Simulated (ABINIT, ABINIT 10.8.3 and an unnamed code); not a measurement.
## Do two plane-wave codes agree on ZnSe (Stilleite)?

At matched settings, how closely do two programs agree for ZnSe (Stilleite)?

Method: PBE and many-body steps on it, plane waves, in ABINIT 10.8.3 and the unnamed code.

### Step 1. The starting structure

It takes space group F-43m (No. 216, cubic). Conventional cell: a = 5.668 Å, b = 5.668 Å, c = 5.668 Å, α = 90.00°, β = 90.00°, γ = 90.00°. Zn has 4 Se at 2.45 Å nearest. Se has 4 Zn at 2.45 Å nearest. Farther neighbours and most contacts between anions are not listed.

The cell and positions come from the Crystallography Open Database and are kept as given unless a step says otherwise.

### Step 2. Empty states on the mesh, 4×4×4 mesh, 322 bands

This step: ABINIT 10.8.3; DFT, PBE, plane waves, norm-conserving pseudopotentials.

The sums over transitions need many empty states on a uniform mesh; this step solves for them.

run.abi reads:

```
acell 3*1.0 Angstrom
rprim 
  -0.000000000000 2.833800000000 2.833800000000
  2.833800000000 0.000000000000 2.833800000000
  2.833800000000 2.833800000000 -0.000000000000
ntypat 2
znucl 30 34
natom 2
typat 1 2
xred 
  0.000000000000 0.000000000000 0.000000000000
  0.250000000000 0.250000000000 0.250000000000
pp_dirpath "pseudos"
pseudos "Zn.upf, Se.upf"
ecut 48
ngkpt 4 4 4
nshiftk 1
shiftk 0 0 0
kptopt 1
chksymbreak 0
irdden 1
istwfk *1
nband 322
prtvol 0
optdriver 6
gwr_task "HDIAGO"
paral_kgb 0
occopt 1
indata_prefix "in"
outdata_prefix "out"
tmpdata_prefix "tmp"
```

The run is started by

```console
> OMP_NUM_THREADS=1 mpirun -n 4 abinit run.abi > log
```

What it wrote:

```text
.Version 10.8.3 of ABINIT. v10.8.2 released Aug 2026.

 Symmetries : space group F-4 3 m (#216); Bravais cF (face-center cubic)
[... echo of the input left out ...]
== DATASET  1 ==================================================================
-   mpi_nproc: 4, omp_nthreads: 1 (-1 if OMP is not activated)

--- !DatasetInfo
iteration_state: {dtset: 1, }
dimensions: {natom: 2, nkpt: 8, mband: 322, nsppol: 1, nspinor: 1, nspden: 1, mpw: 4910, }
cutoff_energies: {ecut:  48.0, pawecutdg:  -1.0, }
[...]
Direct band gap semiconductor
 Fundamental gap:     1.289 (eV)
   VBM:     4.164 (eV) at k: [ 0.0000E+00,  0.0000E+00,  0.0000E+00]
   CBM:     5.453 (eV) at k: [ 0.0000E+00,  0.0000E+00,  0.0000E+00]
 Direct gap:         1.289 (eV) at k: [ 0.0000E+00,  0.0000E+00,  0.0000E+00]

== END DATASET(S) ==============================================================
================================================================================

 -outvars: echo values of variables after computation  --------
           etotal      0.0000000000E+00
            nband         322
             nkpt           8
          spgroup         216
 [... the other variables as echoed above ...]

 Calculation completed.
```

The job ended after 4.9 min (4 MPI ranks of Intel Xeon Platinum 8259CL at 2.50GHz (Skylake/Cascade Lake), shared host; peak memory 5.4 GiB; 19 min of CPU time).

This step gave:

```
gap                                                           : 1.289 eV
k of the valence top                                          : 0, 0, 0
k of the conduction bottom                                    : 0, 0, 0
least direct gap                                              : 1.289 eV
k points computed                                             : 8
lowest point of the top converged band, above the valence top : 188.7951 eV
```

On this mesh the gap is 1.289 eV.

The density comes from a self-consistent run that is not shown.

### Step 3. Screening, 4×4×4 mesh, 141 bands, screening to 176.9 eV

The RPA dielectric matrix is built and inverted for each q.

This step: RPA screening on PBE, plane waves, norm-conserving pseudopotentials.

run.abi, as its differences from that of step 2:

```diff
@@ -20,10 +20,11 @@
 chksymbreak 0
-irdden 1
 istwfk *1
-nband 322
-prtvol 0
-optdriver 6
-gwr_task "HDIAGO"
-paral_kgb 0
 occopt 1
+irdwfk 1
+optdriver 3
+nband 141
+ecuteps 6.5
+inclvkb 2
+awtr 1
+symchi 1
 indata_prefix "in"
```

What it wrote:

```text
.Version 10.8.3 of ABINIT. v10.8.2 released Aug 2026.

 Symmetries : space group F-4 3 m (#216); Bravais cF (face-center cubic)
[... echo of the input left out ...]
== DATASET  1 ==================================================================
-   mpi_nproc: 4, omp_nthreads: 1 (-1 if OMP is not activated)

--- !DatasetInfo
iteration_state: {dtset: 1, }
dimensions: {natom: 2, nkpt: 8, mband: 141, nsppol: 1, nspinor: 1, nspden: 1, mpw: 4910, }
cutoff_energies: {ecut:  48.0, pawecutdg:  -1.0, }
electrons: {nelect:   4.40000000E+01, charge:   0.00000000E+00, occopt:   1.00000000E+00, tsmear:   1.00000000E-02, }

 SCREENING: Calculation of the susceptibility and dielectric matrices

 Based on a program developped by R.W. Godby, V. Olevano, G. Onida, and L. Reining.
 Incorporated in ABINIT by V. Olevano, G.-M. Rignanese, and M. Torrent.
.Using double precision arithmetic ; gwpc =  8

[... cell and pseudopotentials left out ...]
--------------------------------------------------------------------------------

 ==== K-mesh for the wavefunctions ====
 Number of points in the irreducible wedge :     8
[... list of points left out ...]
 Together with 24 symmetry operations and time-reversal symmetry
 yields    64 points in the full Brillouin Zone.

 ==== Q-mesh for the screening function ====
 Number of points in the irreducible wedge :     8
[... list of points left out ...]
 Together with 24 symmetry operations and time-reversal symmetry
 yields    64 points in the full Brillouin Zone.

 setmesh: FFT mesh size selected  =    32x   32x   32
          total number of points  =        32768

 vcoul_init : cutoff-mode = AUXILIARY_FUNCTION
 q-points for optical limit:   1
     1)      0.000010    0.000020    0.000030

- screening: taking advantage of time-reversal symmetry
- Maximum band index for partially occupied states nbvw = 22
- Remaining bands to be divided among processors   nbcw = 119
- Number of bands treated by each node ~29

 Number of electrons calculated from density =   44.0000; Expected =   44.0000
 average of density, n =  0.143258
 r_s =    1.1856
 omega_plasma =   36.5103 [eV]

 calculating chi0 at frequencies [eV] :
  1    0.000000E+00    0.000000E+00
  2    0.000000E+00    3.651025E+01

--------------------------------------------------------------------------------
  q-point number  1        q = ( 0.000000, 0.000000, 0.000000) [r.l.u.]
--------------------------------------------------------------------------------
[... chi0 elements left out ...]
 For q-point:  0.000010 0.000020 0.000030
  dielectric constant =  13.5305
  dielectric constant without local fields =  14.4770

  Average fulfillment of the sum rule on Im[epsilon] for q-point    1 :     41.36  [%]
[... wings left out ...]
  q-point number  2        q = ( 0.250000, 0.000000, 0.000000) [r.l.u.]
--------------------------------------------------------------------------------
[... chi0 elements left out ...]
  Average fulfillment of the sum rule on Im[epsilon] for q-point    2 :     48.48  [%]

 [... 6 further q-points ...]
```

The job ended after 3.8 min (4 MPI ranks; peak memory 1.4 GiB).

Numbers from this step:

```yaml
eps_infinity_with_local_fields_on_this_mesh_along_the_program_s_q_direction: 13.53
the_same_without_local_fields: 14.48
plasma_frequency: 36.51 eV
plane_waves_in_the_screening_matrix: 259
```

Local fields lower ε∞ by 7 %. On a Γ-centred mesh this coarse the value itself is usually too large, while a short band sum pulls it down.

### Step 4. ABINIT, norm-conserving, Godby-Needs plasmon pole

The self-energy is evaluated for the states that the input lists, and the levels follow from it, in one-shot runs by the linearised quasiparticle equation.

This step: G0W0 on PBE, plane waves, norm-conserving pseudopotentials.

run.abi, as its differences from that of step 3:

```diff
@@ -23,8 +23,15 @@
 irdwfk 1
-optdriver 3
+optdriver 4
 nband 141
+gwcalctyp 0
+ecutsigx 48
+symsigma 1
+nkptgw 1
+kptgw 
+  0.0000000000 0.0000000000 0.0000000000
+bdgw 
+  20 26
 ecuteps 6.5
-inclvkb 2
-awtr 1
-symchi 1
+irdscr 1
+ppmodel 1
 indata_prefix "in"
```

What it wrote:

```text
.Version 10.8.3 of ABINIT. v10.8.2 released Aug 2026.

 Symmetries : space group F-4 3 m (#216); Bravais cF (face-center cubic)
[... echo of the input left out ...]
== DATASET  1 ==================================================================
-   mpi_nproc: 4, omp_nthreads: 1 (-1 if OMP is not activated)

--- !DatasetInfo
iteration_state: {dtset: 1, }
dimensions: {natom: 2, nkpt: 8, mband: 141, nsppol: 1, nspinor: 1, nspden: 1, mpw: 4910, }
cutoff_energies: {ecut:  48.0, pawecutdg:  -1.0, }
electrons: {nelect:   4.40000000E+01, charge:   0.00000000E+00, occopt:   1.00000000E+00, tsmear:   1.00000000E-02, }

 SIGMA: Calculation of the GW corrections

 Based on a program developped by R.W. Godby, V. Olevano, G. Onida, and L. Reining.
 Incorporated in ABINIT by V. Olevano, G.-M. Rignanese, and M. Torrent.
.Using double precision arithmetic ; gwpc =  8

[... cell and pseudopotentials left out ...]
--------------------------------------------------------------------------------

 ==== K-mesh for the wavefunctions ====
 Number of points in the irreducible wedge :     8
[... list of points left out ...]
 Together with 24 symmetry operations and time-reversal symmetry
 yields    64 points in the full Brillouin Zone.

 ==== Q-mesh for screening function ====
 Number of points in the irreducible wedge :     8
[... list of points left out ...]
 Together with 24 symmetry operations and time-reversal symmetry
 yields    64 points in the full Brillouin Zone.

 vcoul_init : cutoff-mode = AUXILIARY_FUNCTION
 q-points for optical limit:   1
     1)      0.000010    0.000020    0.000030
 setmesh: FFT mesh size selected  =    48x   48x   48
          total number of points  =       110592

 Number of electrons calculated from density =   44.0000; Expected =   44.0000
 average of density, n =  0.143258
 r_s =    1.1856
 omega_plasma =   36.5103 [eV]

 === KS Band Gaps ===
  >>>> For spin  1
   Minimum direct gap =   1.2885 [eV], located at k-point      :   0.0000  0.0000  0.0000
   Fundamental gap    =   1.2885 [eV], Top of valence bands at :   0.0000  0.0000  0.0000
                                       Bottom of conduction at :   0.0000  0.0000  0.0000
 SIGMA fundamental parameters:
 PLASMON POLE MODEL  1
 number of plane-waves for SigmaX                 4909
 number of plane-waves for SigmaC and W            259
 number of plane-waves for wavefunctions          4909
 number of bands                                   141
 number of independent spin polarizations            1
 number of spinorial components                      1
 number of k-points in IBZ                           8
 number of q-points in IBZ                           8
 number of symmetry operations                      24
 number of k-points in BZ                           64
 number of q-points in BZ                           64
 number of frequencies for dSigma/dE                 9
 frequency step for dSigma/dE [eV]                0.25
 number of omega for Sigma on real axis              0
 max omega for Sigma on real axis  [eV]           0.00
 zcut for avoiding poles [eV]                     0.10

 EPSILON^-1 parameters (SCR file):
 dimension of the eps^-1 matrix on file            259
 dimension of the eps^-1 matrix used               259
 number of plane-waves for wavefunctions          4909
 number of bands                                   141
 number of q-points in IBZ                           8
 number of frequencies                               2
 number of real frequencies                          1
 number of imag frequencies                          1

 matrix elements of self-energy operator (all in [eV])

 Perturbative Calculation

--- !SelfEnergy_ee
iteration_state: {dtset: 1, }
kpoint     : [   0.000,    0.000,    0.000, ]
spin       : 1
KS_gap     :    1.289
QP_gap     :    2.009
Delta_QP_KS:    0.720
data: !SigmaeeData |
     Band     E0 <VxcDFT>   SigX SigC(E0)      Z dSigC/dE  Sig(E)    E-E0       E
       20   4.164 -17.093 -19.827   1.964   0.801  -0.249 -17.710  -0.617   3.547
       21   4.164 -17.093 -19.827   1.964   0.801  -0.249 -17.710  -0.617   3.547
       22   4.164 -17.093 -19.827   1.964   0.801  -0.249 -17.710  -0.617   3.547
       23   5.453 -12.787  -8.817  -3.844   0.817  -0.223 -12.684   0.103   5.556
       24   9.979 -11.028  -6.246  -4.412   0.818  -0.223 -10.725   0.303  10.282
       25   9.979 -11.028  -6.246  -4.412   0.818  -0.223 -10.725   0.303  10.282
       26   9.979 -11.028  -6.246  -4.412   0.818  -0.223 -10.725   0.303  10.282

== END DATASET(S) ==============================================================
================================================================================

 -outvars: echo values of variables after computation  --------
           etotal      0.0000000000E+00
            nband         141
             nkpt           8
          spgroup         216
 [... the other variables as echoed above ...]

 Calculation completed.
```

The job ended after 21 s (4 MPI ranks; peak memory 1.1 GiB).

This step gave:

* G0W0 gap on the points computed: 2.009 eV
* starting gap on the mesh: 1.289 eV
* k of the valence top: 0, 0, 0
* k of the conduction bottom: 0, 0, 0
* Z at the valence top: 0.801
* Z at the conduction bottom: 0.817
* least direct G0W0 gap on the computed points: 2.009 eV

The gap on the mesh goes from 1.29 eV to 2.01 eV, a correction of +0.72 eV.

### Step 5. Screening, 4×4×4 mesh, 141 bands, screening to 176.9 eV

This step: RPA screening on PBE, plane waves, norm-conserving pseudopotentials.

run.abi, as its differences from that of step 4:

```diff
@@ -23,15 +23,14 @@
 irdwfk 1
-optdriver 4
+optdriver 3
 nband 141
-gwcalctyp 0
-ecutsigx 48
-symsigma 1
-nkptgw 1
-kptgw 
-  0.0000000000 0.0000000000 0.0000000000
-bdgw 
-  20 26
 ecuteps 6.5
-irdscr 1
-ppmodel 1
+inclvkb 2
+awtr 1
+symchi 1
+gwcalctyp 2
+nfreqre 16
+freqremax 40 eV
+nfreqim 8
+spmeth 1
+nomegasf 120
 indata_prefix "in"
```

What it wrote:

```text
.Version 10.8.3 of ABINIT. v10.8.2 released Aug 2026.

 Symmetries : space group F-4 3 m (#216); Bravais cF (face-center cubic)
[... echo of the input left out ...]
== DATASET  1 ==================================================================
-   mpi_nproc: 4, omp_nthreads: 1 (-1 if OMP is not activated)

--- !DatasetInfo
iteration_state: {dtset: 1, }
dimensions: {natom: 2, nkpt: 8, mband: 141, nsppol: 1, nspinor: 1, nspden: 1, mpw: 4910, }
cutoff_energies: {ecut:  48.0, pawecutdg:  -1.0, }
electrons: {nelect:   4.40000000E+01, charge:   0.00000000E+00, occopt:   1.00000000E+00, tsmear:   1.00000000E-02, }

 SCREENING: Calculation of the susceptibility and dielectric matrices

 Based on a program developped by R.W. Godby, V. Olevano, G. Onida, and L. Reining.
 Incorporated in ABINIT by V. Olevano, G.-M. Rignanese, and M. Torrent.
.Using double precision arithmetic ; gwpc =  8

[... cell and pseudopotentials left out ...]
--------------------------------------------------------------------------------

 ==== K-mesh for the wavefunctions ====
 Number of points in the irreducible wedge :     8
[... list of points left out ...]
 Together with 24 symmetry operations and time-reversal symmetry
 yields    64 points in the full Brillouin Zone.

 ==== Q-mesh for the screening function ====
 Number of points in the irreducible wedge :     8
[... list of points left out ...]
 Together with 24 symmetry operations and time-reversal symmetry
 yields    64 points in the full Brillouin Zone.

 setmesh: FFT mesh size selected  =    32x   32x   32
          total number of points  =        32768

 vcoul_init : cutoff-mode = AUXILIARY_FUNCTION
 q-points for optical limit:   1
     1)      0.000010    0.000020    0.000030

- screening: taking advantage of time-reversal symmetry
- Maximum band index for partially occupied states nbvw = 22
- Remaining bands to be divided among processors   nbcw = 119
- Number of bands treated by each node ~29

 Number of electrons calculated from density =   44.0000; Expected =   44.0000
 average of density, n =  0.143258
 r_s =    1.1856
 omega_plasma =   36.5103 [eV]

 calculating chi0 at frequencies [eV] :
  1    0.000000E+00    0.000000E+00
  2    2.666667E+00    0.000000E+00
  3    5.333333E+00    0.000000E+00
[...]
23    0.000000E+00    9.298526E+01
 24    0.000000E+00    1.309243E+02

--------------------------------------------------------------------------------
  q-point number  1        q = ( 0.000000, 0.000000, 0.000000) [r.l.u.]
--------------------------------------------------------------------------------
[... chi0 elements left out ...]
  [... further frequencies ...]

 No. of calculated frequencies >  15, stop printing
 For q-point:  0.000010 0.000020 0.000030
  dielectric constant =  13.2105
  dielectric constant without local fields =  14.4016

  Average fulfillment of the sum rule on Im[epsilon] for q-point    1 :     41.38  [%]
[... wings left out ...]
  q-point number  2        q = ( 0.250000, 0.000000, 0.000000) [r.l.u.]
--------------------------------------------------------------------------------
[... chi0 elements left out ...]
  [... further frequencies ...]

 No. of calculated frequencies >  15, stop printing
  Average fulfillment of the sum rule on Im[epsilon] for q-point    2 :     48.50  [%]

 [... 6 further q-points ...]
```

It took 6.2 min on 4 MPI ranks; peak memory 1.8 GiB; 25 min of CPU time.

This step gave:

| Item | Value |
| --- | --- |
| ε∞ with local fields, on this mesh, along the program's q direction | 13.21 |
| the same without local fields | 14.40 |
| plasma frequency | 36.51 eV |
| plane waves in the screening matrix | 259 |

(Part 1 of 2 ends here.)

[Paths, hosts, dates, memory and timing lines, banners, echoed tables and standing remarks are left out of the program output.]

[Logs are printed without paths, hosts, clocks, repeated set-up lines and the standing remarks that a program may print on its own settings, such as how far it seeks lower states.]

[Runs of the session that timed out or met a known fault of the program may be left out.]

[Hosts, paths, dates, database ids (printed as entryN), source tags and the programs' standing remarks are cut or masked in the printed files.]

[G0W0 gaps are taken among the corrected bands and points alone; a level outside them can change the order at an edge.]

[Where the unnamed code stands beside ABINIT at settings called matched, ABINIT's density can come from a denser mesh and the files from another edition; pairs whose starting gaps differed by over 0.03 eV were left out, so agreement reads better than it is.]
